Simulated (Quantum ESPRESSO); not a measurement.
# SmB2: orders under volume

Aim: follow moments and order energies of SmB2 with volume.

Main program and level: Quantum ESPRESSO 7.5; PBE; plane waves with SSSP 1.3 efficiency PBE potentials, no spin-orbit coupling.

## 1. The structure

The structure is hexagonal, space group P6/mmm (No. 191). Conventional cell: a = 3.310 Å, b = 3.310 Å, c = 4.019 Å, α = 90.00°, β = 90.00°, γ = 120.00°. Sm has 12 B at 2.77 Å nearest. Nearest to B lie 3 B at 1.91 Å and 6 Sm at 2.77 Å. Farther neighbours are not listed.

The cell comes from the Crystallography Open Database.

The settings of this session are cheaper than careful work needs (see the inputs), so it shows what such settings give, not the properties of the crystal.

## 2. Volume 0.94, ferro +

All lengths scale alike; the factor is that of the volume. Atoms keep their fractional places. Seeded atoms are those given a starting moment.

ASE passes magmoms on as starting_magnetization. pw.x reads values of 1 or more as Bohr magnetons; where all are smaller, it reads them as fractions of the valence charge.

The input, pw.py:

```python
from ase import Atoms
from ase.calculators.espresso import Espresso, EspressoProfile

atoms = Atoms(['Sm', 'B', 'B'],
    cell=[[3.24243002, 0.0, 0.0],
         [-1.62121501, 2.80802677, 0.0],
         [0.0, 0.0, 3.93695657]],
    scaled_positions=[[0.0, 0.0, 0.0],
         [0.33333333, 0.66666667, 0.5],
         [0.66666667, 0.33333333, 0.5]],
    pbc=True,
    magmoms=[5.0, 0.0, 0.0])
input_data = {
    'control': {'calculation': 'scf', 'prefix': 'pwscf', 'outdir': './tmp', 'disk_io': 'nowf', 'tprnfor': True, 'tstress': True},
    'system': {'ecutwfc': 50.0, 'nbnd': 21, 'occupations': 'smearing', 'smearing': 'fd', 'degauss': 0.00734986, 'nspin': 2},
    'electrons': {'conv_thr': 6e-09, 'electron_maxstep': 150, 'mixing_beta': 0.3},
}
atoms.calc = Espresso(
    profile=EspressoProfile(command='mpirun -n 2 pw.x -nk 2', pseudo_dir='pseudo'),
    pseudopotentials={'Sm': 'Sm.paw.z_16.atompaw.wentzcovitch.v1.2.upf', 'B': 'b_pbe_v1.4.uspp.F.UPF'},
    input_data=input_data,
    kpts=(10, 10, 10),
    koffset=(0, 0, 0))
atoms.get_potential_energy()
energy = atoms.calc.results['free_energy']
print(f'free energy: {energy:.6f} eV')
print('site moments (muB):', atoms.get_magnetic_moments().round(3))
```

The input, espresso.pwi:

```
&CONTROL
   calculation      = 'scf'
   tstress          = .true.
   tprnfor          = .true.
   outdir           = './tmp'
   prefix           = 'pwscf'
   disk_io          = 'nowf'
   pseudo_dir       = 'pseudo'
/
&SYSTEM
   nbnd             = 21
   ecutwfc          = 50.0
   occupations      = 'smearing'
   degauss          = 0.00734986
   smearing         = 'fd'
   nspin            = 2
   starting_magnetization(1) = 5.0
   starting_magnetization(2) = 0.0
   ntyp             = 2
   nat              = 3
   ibrav            = 0
/
&ELECTRONS
   electron_maxstep = 150
   conv_thr         = 6e-09
   mixing_beta      = 0.3
/
&IONS
/
&CELL
/
&FCP
/
&RISM
/
ATOMIC_SPECIES
Sm  150.36 Sm.paw.z_16.atompaw.wentzcovitch.v1.2.upf
B  10.81 b_pbe_v1.4.uspp.F.UPF

K_POINTS automatic
10 10 10  0 0 0

CELL_PARAMETERS angstrom
3.24243002000000 0.00000000000000 0.00000000000000
-1.62121501000000 2.80802677000000 0.00000000000000
0.00000000000000 0.00000000000000 3.93695657000000

ATOMIC_POSITIONS angstrom
Sm  0.0000000000 0.0000000000 0.0000000000  
B  -0.0000000162 1.8720178560 1.9684782850  
B  1.6212150262 0.9360089140 1.9684782850
```

Command:

```sh
$ OMP_NUM_THREADS=1 python3 pw.py > pw.log
```

Log:

```text
free energy: -8396.836526 eV
site moments (muB): [ 5.292 -0.023 -0.023]

--- espresso.pwo ---
Program PWSCF v.7.5 starts

Warning: card &CELL ignored
Warning: card &FCP ignored
Warning: card &RISM ignored

     file Sm.paw.z_16.atompaw.wentzcovitch.v1.2.upf: wavefunction(s)  6S 0P 5D 0D 4F 0F renormalized
     Message from routine setup:
     using ibrav=0 with symmetry is DISCOURAGED, use correct ibrav instead

     K-points division:     npool     =       2
     Subspace diagonalization in iterative solution of the eigenvalue problem:

     bravais-lattice index     =            0
     lattice parameter (alat)  =       6.1273  a.u.
     unit-cell volume          =     241.8962 (a.u.)^3
     number of atoms/cell      =            3
     number of atomic types    =            2
     number of electrons       =        22.00
     number of Kohn-Sham states=           21
     kinetic-energy cutoff     =      50.0000  Ry
     charge density cutoff     =     200.0000  Ry
     scf convergence threshold =      6.0E-09
     mixing beta               =       0.3000
     number of iterations used =            8  plain     mixing
     Exchange-correlation=  SLA  PW   PBX  PBC
                           (   1   4   3   4   0   0   0)

     celldm(1)=   6.127305  celldm(2)=   0.000000  celldm(3)=   0.000000
     celldm(4)=   0.000000  celldm(5)=   0.000000  celldm(6)=   0.000000

     crystal axes: (cart. coord. in units of alat)
               a(1) = (   1.000000   0.000000   0.000000 )
               a(2) = (  -0.500000   0.866025   0.000000 )
               a(3) = (   0.000000   0.000000   1.214199 )

     reciprocal axes: (cart. coord. in units 2 pi/alat)
               b(1) = (  1.000000  0.577350 -0.000000 )
               b(2) = (  0.000000  1.154701  0.000000 )
               b(3) = (  0.000000 -0.000000  0.823588 )

     PseudoPot. # 1 for Sm read from file:
     Sm.paw.z_16.atompaw.wentzcovitch.v1.2.upf
     Pseudo is Projector augmented-wave + core cor, Zval = 16.0

     PseudoPot. # 2 for B  read from file:
     b_pbe_v1.4.uspp.F.UPF
     Pseudo is Ultrasoft + core correction, Zval =  3.0

     atomic species   valence    mass     pseudopotential
     Sm               16.00   150.36000     Sm( 1.00)
     B                 3.00    10.81000     B ( 1.00)

     Starting magnetic structure
     atomic species   magnetization
     Sm              0.312
     B               0.000

     24 Sym. Ops., with inversion, found

   Cartesian axes

     site n.     atom                  positions (alat units)
         1        Sm     tau(   1) = (   0.0000000   0.0000000   0.0000000  )
         2        B      tau(   2) = (  -0.0000000   0.5773503   0.6070997  )
         3        B      tau(   3) = (   0.5000000   0.2886751   0.6070997  )

     number of k points=    84  Fermi-Dirac smearing, width (Ry)=  0.0073
                       cart. coord. in units 2pi/alat
        k(    1) = (   0.0000000   0.0000000   0.0000000), wk =   0.0010000
        k(    2) = (   0.0000000   0.0000000   0.0823588), wk =   0.0020000
        k(    3) = (   0.0000000   0.0000000   0.1647176), wk =   0.0020000
        k(    4) = (   0.0000000   0.0000000   0.2470764), wk =   0.0020000
        k(    5) = (   0.0000000   0.0000000   0.3294352), wk =   0.0020000
        [... 79 further k-points ...]

     Dense  grid:    11583 G-vectors     FFT dimensions: (  27,  27,  36)

     Generating pointlists ...
     new r_m :   0.3456 (alat units)  2.1175 (a.u.) for type    1
     new r_m :   0.2382 (alat units)  1.4593 (a.u.) for type    2

     Initial potential from superposition of free atoms

     starting charge      21.9938, renormalised to      22.0000
     Starting wfcs are   40 randomized atomic wfcs
     Checking if some PAW data can be deallocated...

     Self-consistent Calculation

     iteration #  1     ecut=    50.00 Ry     beta= 0.30
     Davidson diagonalization with overlap
     ethr =  1.00E-02,  avg # of iterations =  2.1

     total energy              =    -616.97929254 Ry
     estimated scf accuracy    <       0.36257824 Ry

     total magnetization       =     5.18 Bohr mag/cell
     absolute magnetization    =     5.27 Bohr mag/cell

     iteration #  2     ecut=    50.00 Ry     beta= 0.30
     Davidson diagonalization with overlap
     ethr =  1.65E-03,  avg # of iterations =  2.0

     total energy              =    -616.97689844 Ry
     estimated scf accuracy    <       2.04807209 Ry

     total magnetization       =     7.13 Bohr mag/cell
     absolute magnetization    =     7.17 Bohr mag/cell

     [... further iterations left out ...]

     iteration # 16     ecut=    50.00 Ry     beta= 0.30
     Davidson diagonalization with overlap
     ethr =  2.61E-10,  avg # of iterations =  1.0

     total energy              =    -617.15615549 Ry
     estimated scf accuracy    <       0.00000001 Ry

     total magnetization       =     5.65 Bohr mag/cell
     absolute magnetization    =     5.82 Bohr mag/cell

     iteration # 17     ecut=    50.00 Ry     beta= 0.30
     Davidson diagonalization with overlap
     ethr =  4.92E-11,  avg # of iterations =  1.6

     Magnetic moment per site  (integrated on atomic sphere of radius R)
     atom   1 (R=0.346)  charge= 13.1237  magn=  5.2915
     atom   2 (R=0.238)  charge=  1.5008  magn= -0.0227
     atom   3 (R=0.238)  charge=  1.5008  magn= -0.0227

     End of self-consistent calculation

     Number of k-points >= 100: set verbosity='high' to print the bands.

     the Fermi energy is    14.7437 ev

!    total energy              =    -617.15615549 Ry
     estimated scf accuracy    <          1.4E-09 Ry
     smearing contrib. (-TS)   =      -0.01593841 Ry
     internal energy E=F+TS    =    -617.14021708 Ry

     The total energy is F=E-TS. E is the sum of the following terms:
     one-electron contribution =     -31.78634678 Ry
     hartree contribution      =      36.66953877 Ry
     xc contribution           =     -24.81810571 Ry
     ewald contribution        =    -148.11063150 Ry
     one-center paw contrib.   =    -449.09467186 Ry

     total magnetization       =     5.65 Bohr mag/cell
     absolute magnetization    =     5.82 Bohr mag/cell

     convergence has been achieved in  17 iterations

     Forces acting on atoms (cartesian axes, Ry/au):

     atom    1 type  1   force =    -0.00000000    0.00000000   -0.00000000
     atom    2 type  2   force =    -0.00000000    0.00000000    0.00000000
     atom    3 type  2   force =     0.00000000   -0.00000000    0.00000000

     Total force =     0.000000     Total SCF correction =     0.000000

     Computing stress (Cartesian axis) and pressure

          total   stress  (Ry/bohr**3)                   (kbar)     P=       83.40
   0.00033707  -0.00000000  -0.00000000           49.58       -0.00       -0.00
  -0.00000000   0.00033707  -0.00000000           -0.00       49.58       -0.00
   0.00000000   0.00000000   0.00102665            0.00        0.00      151.03

=------------------------------------------------------------------------------=
   JOB DONE.
=------------------------------------------------------------------------------=
```

The job ended after 88 s (2 MPI ranks of Arm Neoverse V2, shared host; peak memory 0.39 GiB).

Spin moment in the atom's sphere by atom:

```csv
atom,spin moment in the atom's sphere (μB)
Sm1,5.29
B2,-0.02
B3,-0.02
```

This step gave:

```yaml
smearing_term_ts: 0.2169 eV
pressure: 8.340 GPa
magnetization: 5.654 μB
absolute_magnetization: 5.817 μB
final_state: ferromagnetic
```

## 3. Volume 0.94, no spin polarisation

Changes to pw.py since step 2:

```diff
@@ -10,7 +10,6 @@
          [0.66666667, 0.33333333, 0.5]],
-    pbc=True,
-    magmoms=[5.0, 0.0, 0.0])
+    pbc=True)
 input_data = {
     'control': {'calculation': 'scf', 'prefix': 'pwscf', 'outdir': './tmp', 'disk_io': 'nowf', 'tprnfor': True, 'tstress': True},
-    'system': {'ecutwfc': 50.0, 'nbnd': 21, 'occupations': 'smearing', 'smearing': 'fd', 'degauss': 0.00734986, 'nspin': 2},
+    'system': {'ecutwfc': 50.0, 'nbnd': 18, 'occupations': 'smearing', 'smearing': 'fd', 'degauss': 0.00734986},
     'electrons': {'conv_thr': 6e-09, 'electron_maxstep': 150, 'mixing_beta': 0.3},
@@ -26,2 +25 @@
 print(f'free energy: {energy:.6f} eV')
-print('site moments (muB):', atoms.get_magnetic_moments().round(3))
```

Changes to espresso.pwi since step 2:

```diff
@@ -10,3 +10,3 @@
 &SYSTEM
-   nbnd             = 21
+   nbnd             = 18
    ecutwfc          = 50.0
@@ -15,5 +15,2 @@
    smearing         = 'fd'
-   nspin            = 2
-   starting_magnetization(1) = 5.0
-   starting_magnetization(2) = 0.0
    ntyp             = 2
@@ -36,4 +33,4 @@
 ATOMIC_SPECIES
-Sm  150.36 Sm.paw.z_16.atompaw.wentzcovitch.v1.2.upf
-B  10.81 b_pbe_v1.4.uspp.F.UPF
+Sm 150.36 Sm.paw.z_16.atompaw.wentzcovitch.v1.2.upf
+B 10.81 b_pbe_v1.4.uspp.F.UPF
 
@@ -48,4 +45,4 @@
 ATOMIC_POSITIONS angstrom
-Sm  0.0000000000 0.0000000000 0.0000000000  
-B  -0.0000000162 1.8720178560 1.9684782850  
-B  1.6212150262 0.9360089140 1.9684782850
+Sm 0.0000000000 0.0000000000 0.0000000000  
+B -0.0000000162 1.8720178560 1.9684782850  
+B 1.6212150262 0.9360089140 1.9684782850
```

Command:

```sh
$ OMP_NUM_THREADS=1 python3 pw.py > pw.log
```

Log:

```text
     [... lines left out ...]
free energy: -8393.217515 eV
--- espresso.pwo ---
Program PWSCF v.7.5 starts
     [... lines left out ...]
     number of atoms/cell      =            3
     [... lines left out ...]
     number of electrons       =        22.00
     number of Kohn-Sham states=           18
     kinetic-energy cutoff     =      50.0000  Ry
     charge density cutoff     =     200.0000  Ry
     scf convergence threshold =      6.0E-09
     [... lines left out ...]
     24 Sym. Ops., with inversion, found
     [... lines left out ...]
     number of k points=    84  Fermi-Dirac smearing, width (Ry)=  0.0073
     [... lines left out ...]
     iteration # 16     ecut=    50.00 Ry     beta= 0.30
     [... lines left out ...]
     the Fermi energy is    14.6981 ev
!    total energy              =    -616.89016303 Ry
     estimated scf accuracy    <          5.7E-09 Ry
     smearing contrib. (-TS)   =      -0.04157257 Ry
     [... lines left out ...]
     convergence has been achieved in  16 iterations
     [... lines left out ...]
     Total force =     0.000000     Total SCF correction =     0.000000
     [... lines left out ...]
          total   stress  (Ry/bohr**3)                   (kbar)     P=      -27.54
     [... lines left out ...]
```

Elapsed: 35 s, on 2 MPI ranks; peak memory 0.26 GiB.

Numbers from this step:

```
smearing term TS : 0.5656 eV
pressure         : -2.754 GPa
final state      : non-magnetic (no spin polarisation)
```

## 4. Volume 1.1, ferro +

The input, pw.py:

```python
from ase import Atoms
from ase.calculators.espresso import Espresso, EspressoProfile

atoms = Atoms(['Sm', 'B', 'B'],
    cell=[[3.41684718, 0.0, 0.0],
         [-1.70842359, 2.95907646, 0.0],
         [0.0, 0.0, 4.14873378]],
    scaled_positions=[[0.0, 0.0, 0.0],
         [0.33333333, 0.66666667, 0.5],
         [0.66666667, 0.33333333, 0.5]],
    pbc=True,
    magmoms=[5.0, 0.0, 0.0])
input_data = {
    'control': {'calculation': 'scf', 'prefix': 'pwscf', 'outdir': './tmp', 'disk_io': 'nowf', 'tprnfor': True, 'tstress': True},
    'system': {'ecutwfc': 50.0, 'nbnd': 21, 'occupations': 'smearing', 'smearing': 'fd', 'degauss': 0.00734986, 'nspin': 2},
    'electrons': {'conv_thr': 6e-09, 'electron_maxstep': 150, 'mixing_beta': 0.3},
}
atoms.calc = Espresso(
    profile=EspressoProfile(command='mpirun -n 2 pw.x -nk 2', pseudo_dir='pseudo'),
    pseudopotentials={'Sm': 'Sm.paw.z_16.atompaw.wentzcovitch.v1.2.upf', 'B': 'b_pbe_v1.4.uspp.F.UPF'},
    input_data=input_data,
    kpts=(10, 10, 10),
    koffset=(0, 0, 0))
atoms.get_potential_energy()
energy = atoms.calc.results['free_energy']
print(f'free energy: {energy:.6f} eV')
print('site moments (muB):', atoms.get_magnetic_moments().round(3))
```

Command:

```sh
$ OMP_NUM_THREADS=1 python3 pw.py > pw.log
```

Log:

```text
     [... lines left out ...]
free energy: -8396.748413 eV
site moments (muB): [ 5.415 -0.02  -0.02 ]
--- espresso.pwo ---
Program PWSCF v.7.5 starts
     [... lines left out ...]
     number of atoms/cell      =            3
     [... lines left out ...]
     number of electrons       =        22.00
     number of Kohn-Sham states=           21
     kinetic-energy cutoff     =      50.0000  Ry
     charge density cutoff     =     200.0000  Ry
     scf convergence threshold =      6.0E-09
     [... lines left out ...]
     24 Sym. Ops., with inversion, found
     [... lines left out ...]
     number of k points=    84  Fermi-Dirac smearing, width (Ry)=  0.0073
     [... lines left out ...]
     iteration # 17     ecut=    50.00 Ry     beta= 0.30
     [... lines left out ...]
     Magnetic moment per site  (integrated on atomic sphere of radius R)
     atom   1 (R=0.346)  charge= 13.3658  magn=  5.4151
     atom   2 (R=0.238)  charge=  1.5684  magn= -0.0202
     atom   3 (R=0.238)  charge=  1.5684  magn= -0.0202
     [... lines left out ...]
     the Fermi energy is    12.3117 ev
!    total energy              =    -617.14967933 Ry
     estimated scf accuracy    <          1.1E-09 Ry
     smearing contrib. (-TS)   =      -0.01700679 Ry
     [... lines left out ...]
     total magnetization       =     5.78 Bohr mag/cell
     absolute magnetization    =     5.94 Bohr mag/cell
     convergence has been achieved in  17 iterations
     [... lines left out ...]
     Total force =     0.000000     Total SCF correction =     0.000000
     [... lines left out ...]
          total   stress  (Ry/bohr**3)                   (kbar)     P=     -106.90
     [... lines left out ...]
```

Wall time 97 s (2 MPI ranks); peak memory 0.42 GiB.

This step gave:

* smearing term TS: 0.2314 eV
* pressure: -10.69 GPa
* magnetization: 5.783 μB
* absolute magnetization: 5.938 μB
* final state: ferromagnetic
* largest moment: 5.415 μB

## 5. Trends

The runs not shown differ from these in the moved quantity alone.

States, by row:

```csv
volume,ferro +,no spin polarisation
0.94,ferromagnetic,non-magnetic
0.97,ferromagnetic,non-magnetic
1,ferromagnetic,non-magnetic
1.03,ferromagnetic,non-magnetic
1.06,ferromagnetic,non-magnetic
1.1,ferromagnetic,non-magnetic
```

Largest site moment, ferro + against volume:

```csv
volume (factor),"largest site moment, ferro + (μB)"
0.9400,5.29
0.9700,5.32
1.0000,5.34
1.0300,5.37
1.0600,5.39
1.1000,5.42
```

Energy less that of the parallel start, no spin polarisation against volume:

```csv
volume (factor),"energy less that of the parallel start, no spin polarisation (meV a seeded atom)"
0.9400,3619
0.9700,3695
1.0000,3765
1.0300,3830
1.0600,3890
1.1000,3964
```

Table of energy over the lowest by volume; values in meV an atom:

```csv
volume (factor),ferro +,no spin polarisation
0.9400,17.7,1224
0.9700,3.61,1235
1.0000,0,1255
1.0300,5.51,1282
1.0600,18.9,1316
1.1000,47.1,1368
```

## 6. Results

| Item | Value |
| --- | --- |
| moment, parallel start | 5.29 to 5.42 μB |
| states met from these starts | ferromagnetic |

**Reading.** The moment of the parallel start goes from 5.29 μB at 0.94 to 5.42 μB at 1.1. The net moment of the cell goes from 5.65 to 5.78 μB. The radius of the spheres follows the nearest distance, so part of the change of the site moments is the spheres'. Only a parallel start was run beside the spinless one, so opposed or spiral orders, which may lie lower, are not probed. Open 4f shells have many stationary orbital fillings, so the state need not be the lowest, and spin-only moments miss the orbital part. Without a U the 4f states are treated as itinerant, which they seldom are. Energies are free energies at an electronic temperature of 1160 K, which lowers moments and differences where the moments are itinerant.

[Logs and program files are shortened in this print: banners, set-up blocks, solver, clock and traceback lines can be left out without a mark of their own.]

[Logs are printed without paths, hosts, clocks, repeated set-up lines and the standing remarks that a program may print on its own settings, such as how far it seeks lower states.]

[Hosts, paths, dates, database ids (printed as entryN), source tags and the programs' standing remarks are cut or masked in the printed files.]

[Where a cell is said to come from a database of computed structures, the database is the Materials Project.]
